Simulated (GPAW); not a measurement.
**BaS: convergence and level of theory in optics**

How far do the settings move the optical read-outs of BaS?

Program: GPAW 26.7.0. Level of theory: DFT, PBE, plane-wave PAW (GPAW data sets), scalar-relativistic, RPA, optical limit. Results are calculated unless marked as measured.

Most raw output is cut from this account.

**1. Starting point**

Symmetry: Fm-3m, No. 225, cubic system. The conventional cell has a = 6.388 Å, b = 6.388 Å, c = 6.388 Å, α = 90.00°, β = 90.00°, γ = 90.00°. Ba has 6 S at 3.19 Å nearest. Nearest to S lie 6 Ba at 3.19 Å. Farther neighbours and most contacts between anions are not listed.

As a file:

```
Ba S
1.0
     0.00000    3.19375    3.19375
     3.19375    0.00000    3.19375
     3.19375    3.19375    0.00000
Ba S
1 1
Direct
  0.00000 0.00000 0.00000
  0.50000 0.50000 0.50000
```

**2. Ground state**

First the ground state: is it a metal or has it a gap?

This step: DFT, PBE, plane-wave PAW (GPAW data sets), scalar-relativistic, ground state (GPAW 26.7.0).

Input file gs.py:

```python
from ase import Atoms
from ase.dft.bandgap import bandgap
from gpaw import GPAW, PW, FermiDirac

atoms = Atoms(['Ba', 'S'],
              cell=[[0.000000000000, 3.193750000000, 3.193750000000],
                    [3.193750000000, 0.000000000000, 3.193750000000],
                    [3.193750000000, 3.193750000000, 0.000000000000]],
              scaled_positions=[[0.000000000000, 0.000000000000, 0.000000000000],
                                [0.500000000000, 0.500000000000, 0.500000000000]],
              pbc=[True, True, True])
atoms.calc = GPAW(mode=PW(500), xc='PBE', kpts={'size': (6, 6, 6), 'gamma': True},
                  occupations=FermiDirac(0.05), maxiter=150, txt='gs.txt')
print('energy (eV)', atoms.get_potential_energy())
print('Fermi level (eV)', atoms.calc.get_fermi_level())
print('valence electrons', atoms.calc.get_number_of_electrons())
print('gap (eV)', bandgap(atoms.calc, output=None)[0])
print('direct gap (eV)', bandgap(atoms.calc, direct=True, output=None)[0])
atoms.calc.write('gs.gpw')
```

On the command line:

```sh
$ OMP_NUM_THREADS=1 python gs.py
```

The job ended after 5.9 s (1 thread of Arm Neoverse V1, shared host; peak memory 0.14 GiB).

Read-outs, printed or worked out from the files:

* energy: -10.16 eV
* Fermi energy: 6.031 eV
* gap on the k-mesh: 2.773 eV
* direct gap on the mesh: 3.164 eV
* electrons: 16

There is a gap, 2.77 eV on this mesh (points off the mesh can give less), so no carriers' term is needed.

**3. Bands for the response**

The response needs many more empty bands than the density does.

This step: DFT, PBE, plane-wave PAW (GPAW data sets), scalar-relativistic, bands at fixed density (GPAW 26.7.0).

Input file nscf.py:

```python
from ase.dft.bandgap import bandgap
from gpaw import GPAW, FermiDirac

calc = GPAW('gs.gpw').fixed_density(kpts={'size': (9, 9, 9), 'gamma': True}, nbands=46, convergence={'bands': 40},
                                    occupations=FermiDirac(0.001), txt='nscf.txt')
print('gap (eV)', bandgap(calc, output=None)[0])
print('direct gap (eV)', bandgap(calc, direct=True, output=None)[0])
print('top band over the Fermi level (eV)', min(calc.get_eigenvalues(kpt=k)[39] for k in range(len(calc.get_ibz_k_points()))) - calc.get_fermi_level())
calc.write('full.gpw', mode='all')
```

On the command line:

```sh
$ OMP_NUM_THREADS=1 python nscf.py
```

Wall time 64 s (1 thread); peak memory 0.2 GiB.

Numbers from this step:

- gap on the k-mesh: 2.168 eV
- direct gap on the mesh: 2.304 eV

**4. Dielectric function, RPA**

Local fields let the induced charge screen the field inside the cell, which as a rule lowers ε, most along directions where the density is uneven.

This step: DFT, PBE, plane-wave PAW (GPAW data sets), scalar-relativistic, RPA, optical limit (GPAW 26.7.0).

Input file df.py:

```python
from gpaw.response.df import DielectricFunction

df = DielectricFunction('full.gpw', frequencies={'type': 'nonlinear', 'domega0': 0.03, 'omega2': 8},
                        ecut=60,
                        eta=0.15,
                        nbands=40,
                        txt='df.txt')
for direction in ['x']:
    df.get_dielectric_function(xc='RPA', direction=direction, filename=f'df_{direction}.csv')
```

On the command line:

```sh
$ OMP_NUM_THREADS=1 python df.py
```

The job ended after 9.6 s (1 thread; peak memory 0.32 GiB).

Read-outs, printed or worked out from the files:

```
electronic dielectric constant ε∞, mean over x, y and z (by symmetry where fewer were run) : 4.487
main peak of Im epsilon, first axis                                                        : 6.838 eV
```

Values under the direct gap are tails of Lorentzian lines. The Im ε, E ∥ x by photon energy; read off at these points:

| photon energy (eV) | Im ε, E ∥ x |
| --- | --- |
| 0.00 | 0 |
| 0.50 | 0.0198 |
| 1.00 | 0.0446 |
| 1.50 | 0.0866 |
| 2.00 | 0.223 |
| 2.50 | 0.816 |
| 3.00 | 1.33 |
| 3.50 | 1.61 |
| 4.00 | 2.59 |
| 4.50 | 2.96 |
| 5.00 | 3.76 |
| 5.50 | 5.11 |
| 6.00 | 5.43 |
| 6.50 | 5.69 |
| 6.82 | 6.40 |
| 7.00 | 5.46 |
| 7.50 | 5.15 |
| 8.00 | 3.32 |
| 8.50 | 2.63 |
| 9.00 | 1.60 |
| 9.35 | 2.09 |
| 9.50 | 1.58 |
| 10.00 | 1.16 |
| 10.50 | 1.25 |
| 11.00 | 0.968 |
| 11.50 | 0.804 |
| 12.00 | 0.696 |
| 12.50 | 0.646 |
| 13.00 | 0.590 |
| 13.50 | 0.584 |
| 14.00 | 0.852 |
| 14.50 | 1.11 |
| 15.00 | 1.28 |
| 15.50 | 1.27 |
| 16.00 | 1.28 |
| 16.50 | 1.15 |
| 17.00 | 1.09 |
| 17.50 | 1.15 |
| 18.00 | 1.13 |
| 18.50 | 1.19 |
| 19.00 | 1.30 |
| 19.21 | 1.50 |
| 19.50 | 1.32 |
| 20.00 | 0.925 |
| 20.50 | 0.907 |
| 21.00 | 0.792 |
| 21.50 | 0.859 |

The most distinct maxima of the Im ε, E ∥ x lie at 6.82 and 19.21 eV, the highest at 6.82 eV. 

**5. ALDA kernel**

ALDA on top of RPA lets exchange and correlation respond too.

This step: DFT, PBE, plane-wave PAW (GPAW data sets), scalar-relativistic, linear-response TDDFT with the ALDA kernel, optical limit (GPAW 26.7.0).

Edit df.py of step 4 so:

```diff
@@ -8,2 +8,2 @@
 for direction in ['x']:
-    df.get_dielectric_function(xc='RPA', direction=direction, filename=f'df_{direction}.csv')
+    df.get_dielectric_function(xc='ALDA', direction=direction, filename=f'df_{direction}.csv')
```

On the command line:

```sh
$ OMP_NUM_THREADS=1 python df.py
```

It took 12 s on 1 thread; peak memory 0.88 GiB.

Numbers from this step:

```
electronic dielectric constant ε∞, mean over x, y and z (by symmetry where fewer were run) : 4.780
main peak of Im epsilon, first axis                                                        : 6.107 eV
```

The runs together. Im ε against photon energy; read off at these points:

| photon energy (eV) | base run | ALDA kernel |
| --- | --- | --- |
| 0.00 | 0 | 0 |
| 0.50 | 0.0198 | 0.0224 |
| 1.00 | 0.0446 | 0.0506 |
| 1.50 | 0.0866 | 0.0985 |
| 2.00 | 0.223 | 0.253 |
| 2.50 | 0.816 | 0.931 |
| 3.00 | 1.33 | 1.54 |
| 3.50 | 1.61 | 1.89 |
| 4.00 | 2.59 | 3.07 |
| 4.50 | 2.96 | 3.52 |
| 5.00 | 3.76 | 4.47 |
| 5.50 | 5.11 | 6.10 |
| 6.00 | 5.43 | 6.52 |
| 6.12 | 5.93 | 6.89 |
| 6.50 | 5.69 | 6.11 |
| 6.82 | 6.40 | 6.51 |
| 7.00 | 5.46 | 5.17 |
| 7.50 | 5.15 | 4.83 |
| 8.00 | 3.32 | 3.10 |
| 8.50 | 2.63 | 2.41 |
| 9.00 | 1.60 | 1.46 |
| 9.35 | 2.09 | 1.83 |
| 9.50 | 1.58 | 1.35 |
| 10.00 | 1.16 | 1.08 |
| 10.50 | 1.25 | 1.23 |
| 11.00 | 0.968 | 1.03 |
| 11.50 | 0.804 | 0.878 |
| 12.00 | 0.696 | 0.733 |
| 12.50 | 0.646 | 0.681 |
| 13.00 | 0.590 | 0.647 |
| 13.50 | 0.584 | 0.687 |
| 14.00 | 0.852 | 1.06 |
| 14.50 | 1.11 | 1.30 |
| 15.00 | 1.28 | 1.34 |
| 15.50 | 1.27 | 1.34 |
| 16.00 | 1.28 | 1.34 |
| 16.50 | 1.15 | 1.24 |
| 17.00 | 1.09 | 1.21 |
| 17.50 | 1.15 | 1.19 |
| 18.00 | 1.13 | 1.20 |
| 18.50 | 1.19 | 1.26 |
| 19.00 | 1.30 | 1.36 |
| 19.21 | 1.50 | 1.38 |
| 19.50 | 1.32 | 1.24 |
| 20.00 | 0.925 | 0.981 |
| 20.50 | 0.907 | 1.04 |
| 21.00 | 0.792 | 0.924 |
| 21.50 | 0.859 | 0.804 |

ε∞ goes from 4.49 to 4.78 and the main peak, at 6.84 eV before, now lies at 6.11 eV (another peak of like height takes the lead), at about the same cost with the bands' step included (this step alone took 12 s, against 9.6 s).

**6. Results**

```json
{"electronic dielectric constant ε∞, mean over x, y and z (by symmetry where fewer were run) (RPA)": "4.49", "main peak of Im epsilon, first axis": "6.84 eV"}
```

ε∞ moves in “ALDA kernel” (+7 %). On the mesh the gap is 2.17 eV and the least direct gap 2.30 eV, so on this mesh the band edges lie at different points. In the base spectrum excitons and phonon-assisted transitions are missing; PBE gaps are as a rule too small, which pulls the onset down and ε∞ up. Spin-orbit coupling is left out although heavy atoms are present. The sum runs over mesh points, so small or evenly spaced maxima can still be ripples of the mesh.

[Machine, clock and banner lines and Python warnings are left out of the logs.]

[Logs are printed without paths, hosts, clocks, repeated set-up lines and the standing remarks that a program may print on its own settings, such as how far it seeks lower states.]

[Hosts, paths, dates, database ids (printed as entryN), source tags and the programs' standing remarks are cut or masked in the printed files.]
